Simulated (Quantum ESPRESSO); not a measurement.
# Angle-resolved view of monolayer T-GeI2, strain +4 %

How far below the vacuum do the levels of monolayer T-GeI2, strain +4 % lie, and where along the normal do they sit? Spin–orbit coupling is left out of the bands unless a step names it.

Method: DFT, PBEsol, plane waves, ultrasoft GBRV pseudopotentials, scalar-relativistic, in Quantum ESPRESSO 7.5.

### 1. Starting point

The cell holds 3 atoms: 2 I and 1 Ge. Cell: a = 4.295 Å, b = 4.295 Å, c = 18.395 Å, α = 90.0°, β = 90.0°, γ = 120.0°. It derives from GeI2. How the cell was made: sheets cut from a layered crystal; 1 sheet; biaxial strain (%): 4. Regions: L1, 1 atom (1 I); L2, 1 atom (1 Ge); L3, 1 atom (1 I). Vacuum lies along c.

Coordinates:

```cif
data_structure
_symmetry_space_group_name_H-M 'P 1'
_symmetry_Int_Tables_number 1
_cell_length_a 4.2952
_cell_length_b 4.2952
_cell_length_c 18.3950
_cell_angle_alpha 90.000
_cell_angle_beta 90.000
_cell_angle_gamma 120.000
_cell_volume 293.90
loop_
_atom_site_label
_atom_site_type_symbol
_atom_site_fract_x
_atom_site_fract_y
_atom_site_fract_z
_atom_site_occupancy
I1 I 0.33333 0.66667 0.59228 1
Ge2 Ge 0.00000 0.00000 0.50000 1
I3 I 0.66667 0.33333 0.40772 1
```

### 2. Relaxing the atoms

The cut or typed positions aren't at rest, and spectra shift with geometry, so the relaxation comes first. A dispersion term is on.

Input file relax.in:

```
&control
  calculation = 'relax'
  prefix = 'pes'
  outdir = './tmp'
  pseudo_dir = './pp'
  tprnfor = .true.
  nstep = 45
  forc_conv_thr = 0.00117
/
&system
  ibrav = 0
  nat = 3
  ntyp = 2
  ecutwfc = 40.0
  ecutrho = 200.0
  occupations = 'smearing'
  nbnd = 22
  smearing = 'fd'
  degauss = 0.00147
  vdw_corr = 'dft-d3'
  dftd3_version = 4
/
&electrons
  conv_thr = 1.8e-08
  mixing_beta = 0.3
  electron_maxstep = 120
  mixing_mode = 'local-TF'
/
&ions
/
ATOMIC_SPECIES
I 126.9045 i_pbesol_v1.uspp.F.UPF
Ge 72.6300 ge_pbesol_v1.4.uspp.F.UPF
CELL_PARAMETERS angstrom
 4.295200000 0.000000000 0.000000000
 -2.147600000 3.719752315 0.000000000
 0.000000000 0.000000000 18.395000000
ATOMIC_POSITIONS crystal
I 0.333333333 0.666666667 0.592280511
Ge 0.000000000 0.000000000 0.500000000
I 0.666666667 0.333333333 0.407719489
K_POINTS automatic
6 6 1 0 0 0
```

Command:

```bash
OMP_NUM_THREADS=1 mpirun -n 4 pw.x -nk 4 -in relax.in > relax.out
```

Log:

```text
Program PWSCF v.7.5 starts

     This program is part of the open-source Quantum ESPRESSO suite
     for quantum simulation of materials; please cite
         "P. Giannozzi et al., J. Phys.:Condens. Matter 21 395502 (2009);
         "P. Giannozzi et al., J. Phys.:Condens. Matter 29 465901 (2017);
         "P. Giannozzi et al., J. Chem. Phys. 152 154105 (2020);
          URL
     in publications or presentations arising from this work. More details at

     Parallel version (MPI & OpenMP), running on       4 processor cores
     Number of MPI processes:                 4
     Threads/MPI process:                     1

     MPI processes distributed on     1 nodes
     94539 MiB available memory on the printing compute node when the environment starts

     Current dimensions of program PWSCF are:
     Max number of different atomic species (ntypx) = 10
     Max number of k-points (npk) =  40000
     Max angular momentum in pseudopotentials (lmaxx) =  4
     Message from routine setup:
     using ibrav=0 with symmetry is DISCOURAGED, use correct ibrav instead

     K-points division:     npool     =       4
     Subspace diagonalization in iterative solution of the eigenvalue problem:
     a serial algorithm will be used

     G-vector sticks info
     --------------------
     sticks:   dense  smooth     PW     G-vecs:    dense   smooth      PW
     Sum         913     733    211                94909    67891   10713

     Using Slab Decomposition

     bravais-lattice index     =            0
     lattice parameter (alat)  =       8.1168  a.u.
     unit-cell volume          =    1983.3246 (a.u.)^3
     number of atoms/cell      =            3
     number of atomic types    =            2
     number of electrons       =        28.00
     number of Kohn-Sham states=           22
     kinetic-energy cutoff     =      40.0000  Ry
     charge density cutoff     =     200.0000  Ry
     scf convergence threshold =      1.8E-08
     mixing beta               =       0.3000
     number of iterations used =            8  local-TF  mixing
     energy convergence thresh.=      1.0E-04
     force convergence thresh. =      1.2E-03
     Exchange-correlation= SLA  PW   PSX  PSC
                           (   1   4  10   8   0   0   0)
     nstep                     =           45

     celldm(1)=   8.116752  celldm(2)=   0.000000  celldm(3)=   0.000000
     celldm(4)=   0.000000  celldm(5)=   0.000000  celldm(6)=   0.000000

     crystal axes: (cart. coord. in units of alat)
               a(1) = (   1.000000   0.000000   0.000000 )
               a(2) = (  -0.500000   0.866025   0.000000 )
               a(3) = (   0.000000   0.000000   4.282688 )

     reciprocal axes: (cart. coord. in units 2 pi/alat)
               b(1) = (  1.000000  0.577350 -0.000000 )
               b(2) = (  0.000000  1.154701  0.000000 )
               b(3) = (  0.000000 -0.000000  0.233498 )

     PseudoPot. # 1 for I  read from file:
     ./pp/i_pbesol_v1.uspp.F.UPF
     Pseudo is Ultrasoft + core correction, Zval =  7.0
     Generated by new atomic code, or converted to UPF format
     Using radial grid of  893 points,  6 beta functions with:
                l(1) =   0
                l(2) =   0
                l(3) =   1
                l(4) =   1
                l(5) =   2
                l(6) =   2
     Q(r) pseudized with  8 coefficients,  rinner =    1.500   1.500   1.500
                                                       1.500   1.500

     PseudoPot. # 2 for Ge read from file:
     ./pp/ge_pbesol_v1.4.uspp.F.UPF
     Pseudo is Ultrasoft + core correction, Zval = 14.0
     Generated by new atomic code, or converted to UPF format
     Using radial grid of  873 points,  6 beta functions with:
                l(1) =   0
                l(2) =   0
                l(3) =   1
                l(4) =   1
                l(5) =   2
                l(6) =   2
     Q(r) pseudized with  8 coefficients,  rinner =    1.400   1.400   1.400
                                                       1.400   1.400

     atomic species   valence    mass     pseudopotential
     I                 7.00   126.90450     I ( 1.00)
     Ge               14.00    72.63000     Ge( 1.00)

     12 Sym. Ops., with inversion, found

   Cartesian axes

     site n.     atom                  positions (alat units)
         1        I      tau(   1) = (  -0.0000000   0.5773503   2.5365524  )
         2        Ge     tau(   2) = (   0.0000000   0.0000000   2.1413438  )
         3        I      tau(   3) = (   0.5000000   0.2886751   1.7461352  )

     --------------------------------------------
     DFT-D3 Dispersion Correction (3-body terms):
     --------------------------------------------
       Reference C6 values for interpolation:

         atom   Coordination number   C6
         Ge         0.000           727.09
         Ge         0.943           633.70
         Ge         1.945           573.31
         Ge         2.919           459.90
         Ge         3.897           360.58
         I          0.000           703.93
         I          0.997           717.00

       Values used:

         atom   Coordination number  R0_AB[au]  C6      C8
         I          2.795            3.532    717.00  65856.01
         Ge         4.561            3.649    360.59  33211.60
         I          2.795            3.532    717.00  65856.01

         Molecular C6 ( Ry / a.u.^6 ) =      5259.59

     number of k points=     7  Fermi-Dirac smearing, width (Ry)=  0.0015
                       cart. coord. in units 2pi/alat
        k(    1) = (   0.0000000   0.0000000   0.0000000), wk =   0.0555556
        k(    2) = (   0.0000000   0.1924501   0.0000000), wk =   0.3333333
        k(    3) = (   0.0000000   0.3849002   0.0000000), wk =   0.3333333
        k(    4) = (   0.0000000  -0.5773503   0.0000000), wk =   0.1666667
        k(    5) = (   0.1666667   0.2886751   0.0000000), wk =   0.3333333
        k(    6) = (   0.1666667   0.4811252   0.0000000), wk =   0.6666667
        k(    7) = (   0.3333333   0.5773503   0.0000000), wk =   0.1111111

     Dense  grid:    94909 G-vectors     FFT dimensions: (  40,  40, 160)

     Smooth grid:    67891 G-vectors     FFT dimensions: (  36,  36, 144)

     Estimated max dynamical RAM per process >     147.04 MB

     Estimated total dynamical RAM >     518.64 MB

     Check: negative core charge=   -0.000002

     Initial potential from superposition of free atoms

     starting charge      27.9990, renormalised to      28.0000

     negative rho (up, down):  1.955E-04 0.000E+00
[...]
DFT-D3 Dispersion         =      -0.03977913 Ry

     convergence has been achieved in   7 iterations

[...]
Forces acting on atoms (cartesian axes, Ry/au):

     atom    1 type  1   force =     0.00000000    0.00000000   -0.00190097
     atom    2 type  2   force =     0.00000000    0.00000000    0.00000000
     atom    3 type  1   force =     0.00000000    0.00000000    0.00190097

     Total force =     0.002688     Total SCF correction =     0.000014
     Energy error            =      4.7E-05 Ry
     Gradient error          =      1.9E-03 Ry/Bohr

     number of scf cycles    =   5
     number of bfgs steps    =   4

     energy             old  =    -343.5559227057 Ry
     energy             new  =    -343.5559700674 Ry

     CASE: energy            _new < energy            _old

     new trust radius        =       0.0151625015 bohr
     new conv_thr            =       0.0000000002 Ry

ATOMIC_POSITIONS (crystal)
I                0.3333333330        0.6666666670        0.5911129411
Ge               0.0000000000       -0.0000000000        0.5000000000
I                0.6666666670        0.3333333330        0.4088870589

     XML data file
     NEW-OLD atomic charge density approx. for the potential

     Check: negative core charge=   -0.000002

[...]
per-process dynamical memory:    80.0 Mb

     Self-consistent Calculation

     iteration #  1     ecut=    40.00 Ry     beta= 0.30
[...]
Threshold (ethr) on eigenvalues was too large:
     Diagonalizing with lowered threshold

     Davidson diagonalization with overlap
     ethr =  2.35E-08,  avg # of iterations =  4.9

[...]
total cpu time spent up to now is       76.2 secs

     total energy              =    -343.55600858 Ry
     estimated scf accuracy    <       0.00000673 Ry

     iteration #  2     ecut=    40.00 Ry     beta= 0.30
     Davidson diagonalization with overlap
     ethr =  2.40E-08,  avg # of iterations =  1.0

     negative rho (up, down):  7.978E-05 0.000E+00

     total cpu time spent up to now is       78.1 secs

     total energy              =    -343.55600699 Ry
     estimated scf accuracy    <       0.00000409 Ry

     iteration #  3     ecut=    40.00 Ry     beta= 0.30
     Davidson diagonalization with overlap
     ethr =  1.46E-08,  avg # of iterations =  2.0

     negative rho (up, down):  7.572E-05 0.000E+00

     total cpu time spent up to now is       79.9 secs

     total energy              =    -343.55600751 Ry
     estimated scf accuracy    <       0.00000011 Ry

     iteration #  4     ecut=    40.00 Ry     beta= 0.30
     Davidson diagonalization with overlap
     ethr =  4.04E-10,  avg # of iterations =  2.0

     negative rho (up, down):  7.539E-05 0.000E+00

     total cpu time spent up to now is       81.9 secs

     total energy              =    -343.55600753 Ry
     estimated scf accuracy    <       0.00000001 Ry

     iteration #  5     ecut=    40.00 Ry     beta= 0.30
     Davidson diagonalization with overlap
     ethr =  3.78E-11,  avg # of iterations =  2.0

     negative rho (up, down):  7.605E-05 0.000E+00

     total cpu time spent up to now is       83.7 secs

     total energy              =    -343.55600753 Ry
     estimated scf accuracy    <          2.1E-09 Ry

     iteration #  6     ecut=    40.00 Ry     beta= 0.30
     Davidson diagonalization with overlap
     ethr =  7.40E-12,  avg # of iterations =  1.6

     negative rho (up, down):  7.638E-05 0.000E+00

     total cpu time spent up to now is       85.5 secs

     total energy              =    -343.55600753 Ry
     estimated scf accuracy    <          6.2E-10 Ry

     iteration #  7     ecut=    40.00 Ry     beta= 0.30
     Davidson diagonalization with overlap
     ethr =  2.20E-12,  avg # of iterations =  2.0

     negative rho (up, down):  7.815E-05 0.000E+00

     total cpu time spent up to now is       87.3 secs

     total energy              =    -343.55600753 Ry
     estimated scf accuracy    <          2.7E-10 Ry

     iteration #  8     ecut=    40.00 Ry     beta= 0.30
     Davidson diagonalization with overlap
     ethr =  9.71E-13,  avg # of iterations =  2.0

     negative rho (up, down):  7.902E-05 0.000E+00

     total cpu time spent up to now is       88.6 secs

     End of self-consistent calculation

          k = 0.0000 0.0000 0.0000 (  8487 PWs)   bands (ev):

[...]
0.3164   2.7845   3.1683   3.7201   4.7158   5.0599

          k = 0.0000 0.1925 0.0000 (  8436 PWs)   bands (ev):

[...]
0.7772   3.1503   3.2820   4.0376   4.1635   5.0621

          k = 0.0000 0.3849 0.0000 (  8492 PWs)   bands (ev):

[...]
1.5769   3.1174   3.9601   4.2984   5.0224   5.4617

          k = 0.0000-0.5774 0.0000 (  8498 PWs)   bands (ev):

   -26.4685 -26.4654 -26.4618 -26.4600 -26.4584 -14.2132 -14.0677  -9.8243
    -6.2016  -4.8122  -4.7160  -3.6021  -3.4112  -3.2840   0.5214   1.3366
     1.7257   2.8180   5.2557   5.2571   5.3756   5.6102

          k = 0.1667 0.2887 0.0000 (  8456 PWs)   bands (ev):

   -26.4672 -26.4657 -26.4619 -26.4602 -26.4592 -14.6306 -14.0872  -9.3427
    -5.3634  -5.1519  -4.1670  -3.7566  -3.4130  -2.4335   0.5542   1.1516
     1.2542   3.4537   3.7686   4.2823   4.4017   4.7623

          k = 0.1667 0.4811 0.0000 (  8478 PWs)   bands (ev):

   -26.4679 -26.4659 -26.4615 -26.4600 -26.4588 -14.2560 -14.0252  -9.7884
    -5.9772  -5.3399  -4.8168  -3.8104  -3.4693  -2.6736   1.0102   1.2404
     1.7086   3.4335   4.6825   4.9084   5.3403   5.5958

          k = 0.3333 0.5774 0.0000 (  8454 PWs)   bands (ev):

   -26.4670 -26.4670 -26.4612 -26.4594 -26.4594 -14.0592 -14.0592  -9.9333
    -5.7364  -5.7364  -5.3736  -3.6633  -3.6633  -2.5294   1.4002   1.4002
     1.7848   4.5440   5.0445   5.0445   5.4372   5.8294

     the Fermi energy is    -1.1233 ev

!    total energy              =    -343.55600753 Ry
     estimated scf accuracy    <          4.5E-11 Ry
     smearing contrib. (-TS)   =      -0.00000000 Ry
     internal energy E=F+TS    =    -343.55600753 Ry

     The total energy is F=E-TS. E is the sum of the following terms:
     one-electron contribution =    -722.33495141 Ry
     hartree contribution      =     372.34567197 Ry
     xc contribution           =    -153.22720752 Ry
     ewald contribution        =     159.70031220 Ry
     DFT-D3 Dispersion         =      -0.03983277 Ry

     convergence has been achieved in   8 iterations

     negative rho (up, down):  7.902E-05 0.000E+00

     Forces acting on atoms (cartesian axes, Ry/au):

     atom    1 type  1   force =    -0.00000000   -0.00000000   -0.00057057
     atom    2 type  2   force =     0.00000000   -0.00000000    0.00000000
     atom    3 type  1   force =     0.00000000   -0.00000000    0.00057057

     Total force =     0.000807     Total SCF correction =     0.000000
     Energy error            =      3.7E-05 Ry
     Gradient error          =      5.7E-04 Ry/Bohr

     bfgs converged in   6 scf cycles and   5 bfgs steps
     (criteria: energy <  1.0E-04 Ry, force <  1.2E-03 Ry/Bohr)

     End of BFGS Geometry Optimization

     Final energy             =    -343.5560075251 Ry

     File ./tmp/pes.bfgs deleted, as requested
Begin final coordinates

ATOMIC_POSITIONS (crystal)
I                0.3333333330        0.6666666670        0.5911129411
Ge               0.0000000000       -0.0000000000        0.5000000000
I                0.6666666670        0.3333333330        0.4088870589
End final coordinates

     XML data file, charge density, pseudopotentials, collected wavefunctions

     Called by init_run:

     Called by electrons:

     Called by c_bands:

     Called by *egterg:

     Called by h_psi:
                                        0.00s GPU  (     340 calls)

     General routines

     Parallel routines

=------------------------------------------------------------------------------=
   JOB DONE.
=------------------------------------------------------------------------------=
```

It took 90 s on 4 MPI ranks of Intel Xeon at 2.70GHz, shared host.

Relaxation path:

| step | energy less that of the first step (eV) | largest force (eV/Å) |
| --- | --- | --- |
| 1 | 0.0000 | 0.1050 |
| 2 | -0.0004 | 0.0963 |
| 3 | -0.0009 | 0.0863 |
| 4 | -0.0014 | 0.0715 |
| 5 | -0.0021 | 0.0489 |
| 6 | -0.0026 | 0.0147 |

The atoms that moved most (Å):

| atom | dx | dy | dz | length |
| --- | --- | --- | --- | --- |
| I3 | 0.000 | 0.000 | 0.021 | 0.021 |
| I1 | 0.000 | 0.000 | -0.021 | 0.021 |

The relaxed structure:

```
CELL_PARAMETERS angstrom
4.29520 0.00000 0.00000
-2.14760 3.71975 0.00000
0.00000 0.00000 18.39500
ATOMIC_POSITIONS crystal
I 0.33333 0.66667 0.59111
Ge 0.00000 0.00000 0.50000
I 0.66667 0.33333 0.40889
```

Numbers from this step:

| Item | Value |
| --- | --- |
| free energy | -4674.3176 eV |
| Fermi energy | -1.123 eV |
| gap on the k-mesh | 1.953 eV |

The relaxation ends 0.9 meV an atom lower, with a largest force of 0.015 eV/Å.

(Continued in part 2 of 3.)

[Logs are printed without paths, hosts, clocks, repeated set-up lines and the standing remarks that a program may print on its own settings, such as how far it seeks lower states.]

[Hosts, paths, dates, database ids (printed as entryN), source tags and the programs' standing remarks are cut or masked in the printed files.]

[Maps of the electrostatic potential energy from the unnamed code leave out the sawtooth potential of an applied field or a dipole correction, so their vacuum need not be flat; work functions include it.]
